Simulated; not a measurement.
# Dielectric function and optical constants of GeS

Wanted: where GeS starts to absorb, how strongly, and its refractive index.

Method: DFT, PBEsol, plane-wave PAW, default files, scalar-relativistic, independent-particle optical response without local fields.

## (1) The structure

It takes space group Pnma (No. 62, orthorhombic). Conventional cell: a = 10.481 Å, b = 3.646 Å, c = 4.299 Å, α = 90.00°, β = 90.00°, γ = 90.00°. Ge has 3 S at 2.44 to 2.45 Å nearest. Nearest to S lie 3 Ge at 2.44 to 2.45 Å. Farther neighbours and most contacts between anions are not listed.

Structure file:

```cif
data_structure
_symmetry_space_group_name_H-M 'P 1'
_symmetry_Int_Tables_number 1
_cell_length_a 10.4810
_cell_length_b 3.6460
_cell_length_c 4.2990
_cell_angle_alpha 90.000
_cell_angle_beta 90.000
_cell_angle_gamma 90.000
_cell_volume 164.28
loop_
_atom_site_label
_atom_site_type_symbol
_atom_site_fract_x
_atom_site_fract_y
_atom_site_fract_z
_atom_site_occupancy
Ge1 Ge 0.87790 0.75000 0.87230 1
Ge2 Ge 0.62210 0.25000 0.37230 1
Ge3 Ge 0.37790 0.75000 0.62770 1
Ge4 Ge 0.12210 0.25000 0.12770 1
S5 S 0.15050 0.75000 0.49770 1
S6 S 0.34950 0.25000 0.99770 1
S7 S 0.65050 0.75000 0.00230 1
S8 S 0.84950 0.25000 0.50230 1
```

## (2) Ground state and bands

First the ground state: is it a metal or has it a gap?

This step: DFT, PBEsol, plane-wave PAW, default files, scalar-relativistic, ground state.

The input, input.yaml:

```yaml
crystal:
  lattice:
    - [10.481, 0.0, 0.0]
    - [0.0, 3.646, 0.0]
    - [0.0, 0.0, 4.299]
  atoms:
    - { symbol: Ge, position: [0.8779, 0.75, 0.8723] }
    - { symbol: Ge, position: [0.6221, 0.25, 0.3723] }
    - { symbol: Ge, position: [0.3779, 0.75, 0.6277] }
    - { symbol: Ge, position: [0.1221, 0.25, 0.1277] }
    - { symbol: S, position: [0.1505, 0.75, 0.4977] }
    - { symbol: S, position: [0.3495, 0.25, 0.9977] }
    - { symbol: S, position: [0.6505, 0.75, 0.0023] }
    - { symbol: S, position: [0.8495, 0.25, 0.5023] }
kpoints:
  mp_grid: { grid: [3, 7, 6] }
  band_path:
    path:
      - [[0.0, 0.0, 0.0], [0.0, 0.5, 0.0], [0.0, 0.5, 0.5], [0.0, 0.0, 0.5], [0.0, 0.0, 0.0], [0.5, 0.0, 0.0], [0.5, 0.5, 0.0], [0.5, 0.5, 0.5], [0.5, 0.0, 0.5], [0.5, 0.0, 0.0]]
      - [[0.0, 0.0, 0.5], [0.5, 0.0, 0.5]]
      - [[0.5, 0.5, 0.0], [0.0, 0.5, 0.0]]
      - [[0.0, 0.5, 0.5], [0.5, 0.5, 0.5]]
    npoints: 4
scf:
  occupations: { method: fermi_dirac, width: 0.05 }
  n_extra_bands: 12
hamiltonian:
  xc: pbesol
  pseudopotentials: { kind: paw }
output:
  forces: true
  stress: true
  populations: true
  write_bands: true
```

The run is started by

```console
$ dft run input.yaml --threads 4 --pin off --max-ram 8192MiB --backend cpu --events-out ev --progress --plain --runs-dir out
```

Numbers of over 12 decimals in the logs are rounded to 6 here.

What it wrote:

```text
scf.n_extra_bands = 12 over 40 filled bands (N_el = 80.0): the run solves 52 bands
Engine: dft, x86_64-unknown-linux-gnu
Pseudopotentials: kind: paw
Pseudopotential: Ge, paw, valence charge 14, recommended cutoff 420 eV (normal), Ge.paw
Pseudopotential: S, paw, valence charge 6, recommended cutoff 420 eV (normal), S.paw
Functional definition: PBEsol
  exchange = pbesol_x
  correlation = pbesol_c
Crystal: 8 atoms, lattice volume = 164.281 Å³
Basis set: ecut = 420 eV, 3225 PW (Γ), exchange–correlation on 144×50×60 points (8 copies of the dense FFT grid, shifted against one another)
Bands: 52, of which v1, the nominal top of the filled ones, is band 40 counted from 1 (39 counted from 0)
Symmetry: 8 space group operations
Space group: Pnma (ITA 62), of the structure as read, at distance tolerance 5.5e-5 Å
k-points: 32 of 126
Non-local potential: Ge, projectors of the file, l = 0: 2, l = 1: 2, l = 2: 3, l = 3: 1
Non-local potential: S, projectors of the file, l = 0: 2, l = 1: 2, l = 2: 2
PAW form: soft (Blöchl's): semilocal exchange-correlation on the pseudo side does not see the compensation charge
PAW frozen core: Ge, regenerated for the run's functional, and the local potential with it (the file was generated under x = pbe(κ = 0.804, μ = 0.219515), c = pbe(β = 0.066725))
PAW frozen core: S, regenerated for the run's functional, and the local potential with it (the file was generated under x = pbe(κ = 0.804, μ = 0.219515), c = pbe(β = 0.066725))
PAW one-centre angular grid: Ge, 590 points (default); XC on 64 Gauss nodes
PAW one-centre angular grid: S, 110 points (default); XC on 64 Gauss nodes
Initial density: superposition of atomic densities (neutral atoms: chi_scale 0, normalization atom), corrected by the library's trained network
Initial wavefunctions: pseudopotential atomic-orbital guess
Functional: x = pbesol(κ = 0.804, μ = 0.123457), c = pbesol(β = 0.046)
SCF iter   1: F=—  HF=-20556.006718 eV  |F-HF|=—  |Δ(HF+E_count)|=         —  Δρ=5.44e-3  dr2=9.22e-2  ethr=1.77e-3  ⟨swp⟩=6.7  Hψ=6534  notcnv=0  defer=6
preconditioner: auto → Resta (q_TF=auto, 2.420 Å⁻¹)  ε∞=2.9  [insulator: Δε(μ)=0.977 eV  Ē_g=18.875 eV  σ=0.050 eV  W_gap=1.00  n_scr=44 (ndim 8)  ℏωp=25.9 eV  f_vac=0.000  D(μ)=0.00/eV (n_scr^D=0)  ε∞_Penn≈2.9]
SCF iter   2: F=—  HF=-20555.985981 eV  |F-HF|=—  |Δ(HF+E_count)|=   2.07e-2  Δρ=2.81e-3  dr2=2.41e-2  ethr=1.15e-4  ⟨swp⟩=1.4  Hψ=1948  notcnv=0  defer=33
SCF iter   3: F=—  HF=-20555.980066 eV  |F-HF|=—  |Δ(HF+E_count)|=   5.91e-3  Δρ=3.78e-4  dr2=2.83e-4  ethr=3.01e-5  ⟨swp⟩=2.0  Hψ=2014  notcnv=0  defer=33
SCF iter   4: F=—  HF=-20555.980065 eV  |F-HF|=—  |Δ(HF+E_count)|=   9.70e-7  Δρ=8.62e-5  dr2=1.01e-5  ethr=3.53e-7  ⟨swp⟩=3.0  Hψ=2816  notcnv=0  defer=33
SCF iter   5: F=—  HF=-20555.980218 eV  |F-HF|=—  |Δ(HF+E_count)|=   1.53e-4  Δρ=4.07e-5  dr2=1.89e-6  ethr=1.26e-8  ⟨swp⟩=2.0  Hψ=2816  notcnv=0  defer=33
SCF iter   6: F=-20555.980217 eV  HF=-20555.980217 eV  |F-HF|=7.93e-10  |Δ(HF+E_count)|=   1.32e-6  Δρ=7.74e-6  dr2=7.50e-8  ethr=1.25e-10  ⟨swp⟩=7.8  Hψ=7896  notcnv=0
SCF 1 converged in 6 iterations: F = -20555.980217 eV  dr2 = 7.50e-8
  greatest PAW one-centre occupation: 0.998 electrons in one spin orbital (limit 2), on the Ge atom at site 3 (counted from 0), in its partial waves of l = 2
NSCF: frozen V_eff on 52 k-points
SCF converged after 6 iterations
Free energy (F): -20555.980217 eV
Harris-Foulkes:  -20555.980217 eV  (|F-HF|=7.93e-10)
Internal energy: -20555.980216 eV  (E = F + TS)
E sigma→0 (E₀):  -20555.980216 eV
Entropy (-TS):   -0.000001 eV (-0.000 meV/atom)
Fermi energy:    8.008029 eV
--- Per-component energies (eV) ---
  E_band       = -607.686107
  E_kinetic    = 863.482336
  E_local      = -10264.407160  (includes V_loc(G=0)·N_el)
  E_nonlocal   = 1779.455317
  E_hartree    = 4428.898853
  E_xc         = -682.673726
  E_vxc        = -605.459147  (∫ρ·V_xc dr)
  E_paw        = -10234.580163  (= ΣΔE_a)
  E_vpaw       = -1238.569973  (= ΣTr[D̂ρ^β])
  E_aug_tail   = 0.001323  (compensation charges beyond the density's cutoff)
  E_ewald      = -6450.076537
  E_core_change = 3.919542  (= ΣΔE_core)
  E_smearing   = -0.000001  (= −TS)
  E_closure    = 0.000000  (closes the sum)
  Σ components = -20555.980217   (vs F -20555.980217, Δ=0.00e0)
--- Forces (eV/Å), atoms counted from 1 ---
  atom   1  Ge     0.03828773     0.00000000     0.06731090
  atom   2  Ge    -0.03828773     0.00000000     0.06731090
  atom   3  Ge     0.03828773    -0.00000000    -0.06731090
  atom   4  Ge    -0.03828773    -0.00000000    -0.06731090
  atom   5  S     -0.01585748     0.00000000     0.07235889
  atom   6  S      0.01585748     0.00000000     0.07235889
  atom   7  S     -0.01585748    -0.00000000    -0.07235889
  atom   8  S      0.01585748    -0.00000000    -0.07235889
  max |Σ_I F_I| component: 2.78e-17 eV/Å
--- Stress (GPa, compression-positive) ---
       -1.136958       0.000000      -0.000000
        0.000000      -0.828978      -0.000000
       -0.000000      -0.000000      -0.948052
  P = ⅓ Tr σ = -0.9713 GPa (-9.713 kbar)
--- Band table (eV; the first three rows and the last of 32) ---
  k-point 0: bands = [... 36 lower, 5.8067, 6.6063, 6.6165, 7.4642, 8.5174, 9.9451, 10.1406, 10.4447, ... 8 higher]
  k-point 1: bands = [... 36 lower, 5.8782, 6.1418, 7.0476, 7.3559, 8.6524, 9.7745, 10.1743, 10.2678, ... 8 higher]
  k-point 2: bands = [... 36 lower, 5.8524, 7.0038, 7.0539, 7.4320, 8.9622, 9.2965, 9.5175, 9.9807, ... 8 higher]
  k-point 31: bands = [... 36 lower, 5.6653, 5.6653, 6.1858, 6.1858, 10.1326, 10.1326, 10.6566, 10.6566, ... 8 higher]
--- Löwdin populations: 8 sites ---
  site symbol       q [e]
     0     Ge     13.7802
     1     Ge     13.7802
     2     Ge     13.7802
     3     Ge     13.7802
     4      S      6.1434
     5      S      6.1434
     6      S      6.1434
     7      S      6.1434
  spilling = 0.003819 (of n_electrons = 80.000000)
```

Wall time 14 s (4 threads of Intel Xeon at 2.50GHz (Skylake/Cascade Lake), shared host); peak memory 0.7 GiB.

Reading the cycles: dr2 is the Hartree energy of the density residual (eV), the measure of convergence; HF is the Harris–Foulkes estimate of the energy, which meets the free energy F at convergence.

Read-outs, printed or worked out from the files:

* free energy: -20555.9802 eV
* Fermi energy: 8.008 eV
* gap by band count: 1.053 eV
* electrons: 80
* symmetry operations: 8
* pressure: -0.9713 GPa
* volume: 164.3 Å³
* gap on the path: 1.053 eV
* least direct gap on the path: 1.053 eV

There is a gap, 1.05 eV on the path, so no carriers' term is needed. The cell is left with a pressure of -1.0 GPa and forces up to 0.08 eV/Å, as it stands unrelaxed at this level.

The electronic bands at the labelled points (eV, zero at the Fermi level; v1 is the highest filled band, c1 the lowest empty one):

```tsv
point	v4	v3	v2	v1	c1	c2	c3	c4
Γ	-2.20	-1.40	-1.39	-0.54	0.51	1.94	2.13	2.44
halfway	-2.41	-1.34	-1.15	-0.88	0.92	0.97	1.74	2.40
X	-2.00	-2.00	-1.67	-1.67	0.93	0.93	0.98	0.98
halfway	-2.67	-2.67	-1.43	-1.43	1.09	1.09	2.51	2.51
S	-2.74	-2.74	-1.94	-1.94	2.55	2.55	2.74	2.74
halfway	-2.07	-2.07	-1.22	-1.22	1.47	1.47	2.99	2.99
Y	-1.52	-1.52	-0.74	-0.74	1.12	1.12	2.01	2.01
halfway	-2.18	-1.59	-0.80	-0.63	0.91	1.27	1.85	2.17
Γ	-2.20	-1.40	-1.39	-0.54	0.51	1.94	2.13	2.44
halfway	-2.27	-2.00	-1.23	-0.64	1.17	1.82	1.97	2.33
Z	-2.44	-2.44	-0.91	-0.91	1.77	1.77	2.02	2.02
halfway	-2.27	-2.27	-0.99	-0.99	1.25	1.25	2.33	2.33
U	-2.04	-2.04	-2.04	-2.04	1.22	1.22	1.22	1.22
halfway	-2.07	-2.07	-2.07	-2.07	2.09	2.09	2.09	2.09
R	-1.99	-1.99	-1.99	-1.99	2.22	2.22	2.22	2.22
halfway	-2.04	-2.04	-1.72	-1.72	2.41	2.41	3.07	3.07
T	-1.28	-1.28	-0.77	-0.77	1.10	1.10	1.85	1.85
halfway	-1.73	-1.73	-1.18	-1.18	1.64	1.64	2.06	2.06
Z	-2.44	-2.44	-0.91	-0.91	1.77	1.77	2.02	2.02
jump to Y	-1.52	-1.52	-0.74	-0.74	1.12	1.12	2.01	2.01
halfway	-1.37	-1.37	-0.75	-0.75	1.09	1.09	1.91	1.91
T	-1.28	-1.28	-0.77	-0.77	1.10	1.10	1.85	1.85
jump to U	-2.04	-2.04	-2.04	-2.04	1.22	1.22	1.22	1.22
halfway	-2.04	-2.04	-1.85	-1.85	1.05	1.05	1.10	1.10
X	-2.00	-2.00	-1.67	-1.67	0.93	0.93	0.98	0.98
jump to S	-2.74	-2.74	-1.94	-1.94	2.55	2.55	2.74	2.74
```

## (3) Spectrum

With the density converged, the vertical transitions are summed over the zone.

This step: DFT, PBEsol, plane-wave PAW, default files, scalar-relativistic, independent-particle optical response without local fields.

input.yaml, the sections that differ from step 2:

```yaml
kpoints:
  mp_grid: { grid: [3, 7, 6] }
scf:
  occupations: { method: fixed }
output:
  optics:
    e_range: [0, 14]
    de: 0.05
    sigma: 0.1
    nscf_kmesh: { grid: [2, 6, 6] }
    bands: { spectra_wanted_up_to: 14 }
# crystal, hamiltonian: as in step 2
```

What it wrote:

```text
[...]
Crystal: 8 atoms, lattice volume = 164.281 Å³
Basis set: ecut = 420 eV, 3225 PW (Γ)
Bands: 48, of which v1, the nominal top of the filled ones, is band 40 counted from 1 (39 counted from 0)
Symmetry: 8 space group operations
[...]
k-points: 32 of 126
[...]
SCF iter   1: F=—  HF=-20556.006916 eV  |F-HF|=—  |Δ(HF+E_count)|=         —  Δρ=5.45e-3  dr2=9.21e-2  ethr=1.77e-3  ⟨swp⟩=5.0  Hψ=5033  notcnv=0  defer=172
[...]
SCF iter   9: F=-20555.980286 eV  HF=-20555.980286 eV  |F-HF|=0.00e0  |Δ(HF+E_count)|=  1.06e-10  Δρ=6.56e-8  dr2=5.91e-12  ethr=1.00e-12  ⟨swp⟩=9.0  Hψ=5497  notcnv=0
SCF 1 converged in 9 iterations: F = -20555.980286 eV  dr2 = 5.91e-12
[...]
NSCF: frozen V_eff on 32 k-points
output.optics: what the bands over the 93 summed would add to eps1, eps2 and the energy-loss function is held between a lower and an upper bound (7 Lanczos steps). eps1, eps2 and their loss function (loss_summed_bands) are given on every row as the summed bands alone make them. Along an axis, on a row where the two bounds hold the loss function to about 1 % of the greater of itself and 0.5 % of |1/eps|, its cell (loss_completed) is given, with the completed eps1 and eps2 that it is formed of (a cell that is left empty reads nan in the table and null in the record). The two bounds hold it so along every axis on all 281 rows up to 14.000 eV. [rest of the remark cut]
SCF converged after 9 iterations
Free energy (F): -20555.980286 eV
[...]
Internal energy: -20555.980286 eV  (E = F + TS)
E sigma→0 (E₀):  -20555.980286 eV
Fermi energy:    7.464202 eV
[...]
--- Band table (eV; the first three rows and the last of 32) ---
  k-point 0: bands = [... 36 lower, 5.8067, 6.6063, 6.6164, 7.4642, 8.5174, 9.9451, 10.1406, 10.4447, ... 4 higher]
  k-point 1: bands = [... 36 lower, 5.8782, 6.1418, 7.0475, 7.3559, 8.6523, 9.7745, 10.1743, 10.2677, ... 4 higher]
  k-point 2: bands = [... 36 lower, 5.8524, 7.0038, 7.0539, 7.4320, 8.9622, 9.2965, 9.5175, 9.9807, ... 4 higher]
  k-point 31: bands = [... 36 lower, 5.6653, 5.6653, 6.1858, 6.1858, 10.1325, 10.1325, 10.6565, 10.6565, ... 4 higher]
```

It took 2.2 min on 4 threads; peak memory 2.1 GiB; 8.2 min of CPU time.

Read-outs, printed or worked out from the files:

| Property | Result |
| --- | --- |
| electronic dielectric constant ε∞, mean over x, y and z (by symmetry where fewer were run) | 14.92 |
| absorption onset, first axis (α over 10⁴ cm⁻¹, or the direct gap if that lies higher) | 1.454 eV |
| main peak of Im epsilon, first axis | 3.980 eV |
| photocurrent from vertical transitions in a film 500 nm thick on a perfect mirror (two passes), AM1.5G, no front reflection, all carriers collected | 30.47 mA/cm² |
| least direct gap on the mesh | 1.053 eV |
| bands summed | 93 |
| spectra valid up to | 19.47 eV |
| program's estimate of the k-sum error in Im epsilon | 0.08 % |
| electrons in the f-sum | 37.81 |

The Im ε has structure finer than the step of the table below, so its rows give means over 0.5 eV, whole bins alone (the curve runs from 0 to 14 eV). Peaks (eV: height): E ∥ x 2.25: 19.9, 4.00: 23.8; E ∥ y 2.60: 21.9, 4.15: 21.2; E ∥ z 3.85: 24.0.

Table of Im ε by photon energy; means over each step:

```tsv
photon energy (eV)	E ∥ x	E ∥ y	E ∥ z
0.5	0	0	0
1.0	0.00124	5.8e-5	0.0785
1.5	3.24	0.678	2.99
2.0	15.1	7.69	8.34
2.5	16.7	18.9	12.1
3.0	13.5	20.4	15.8
3.5	13.5	18.3	19.6
4.0	21.2	20.1	23.1
4.5	15.1	19.0	18.2
5.0	13.8	13.5	11.5
5.5	12.4	12.6	10.2
6.0	8.43	9.82	7.42
6.5	5.71	5.76	5.71
7.0	4.51	4.50	4.56
7.5	4.19	3.62	3.31
8.0	3.57	3.21	2.91
8.5	3.06	2.65	2.93
9.0	2.88	2.51	3.18
9.5	3.07	2.28	3.04
10.0	2.97	1.98	2.25
10.5	2.12	1.90	2.44
11.0	1.61	1.68	2.34
11.5	1.39	1.32	1.93
12.0	1.19	1.02	1.43
12.5	0.965	0.878	1.07
13.0	0.746	0.700	0.857
13.5	0.639	0.574	0.725
```

The Re ε by photon energy:

```tsv
photon energy (eV)	E ∥ x	E ∥ y	E ∥ z
0.0	15.3	15.1	14.4
0.5	15.7	15.4	14.8
1.0	17.4	16.7	16.3
1.5	24.7	20.4	21.6
2.0	20.9	26.5	20.3
2.5	11.2	22.7	17.6
3.0	8.51	11.5	16.0
3.5	10.3	7.35	12.6
4.0	4.74	5.70	3.45
4.5	-0.412	-1.52	-4.63
5.0	-2.24	-3.48	-4.70
5.5	-4.29	-4.35	-4.17
6.0	-5.53	-7.60	-5.28
6.5	-4.87	-6.07	-3.97
7.0	-3.32	-4.71	-4.21
7.5	-2.88	-3.61	-2.81
8.0	-2.54	-3.21	-2.21
8.5	-2.23	-2.74	-1.34
9.0	-1.83	-2.13	-1.48
9.5	-1.62	-2.28	-2.06
10.0	-2.39	-1.84	-1.45
10.5	-2.30	-1.82	-1.43
11.0	-1.98	-1.81	-1.63
11.5	-1.66	-1.72	-1.81
12.0	-1.51	-1.48	-1.72
12.5	-1.38	-1.26	-1.56
13.0	-1.15	-1.10	-1.21
13.5	-0.892	-0.850	-1.05
14.0	-0.732	-0.695	-0.872
```

(Continued in part 2 of 2.)

[Logs are printed without paths, hosts, clocks, repeated set-up lines and the standing remarks that a program may print on its own settings, such as how far it seeks lower states.]

[Hosts, paths, dates, database ids (printed as entryN), source tags and the programs' standing remarks are cut or masked in the printed files.]
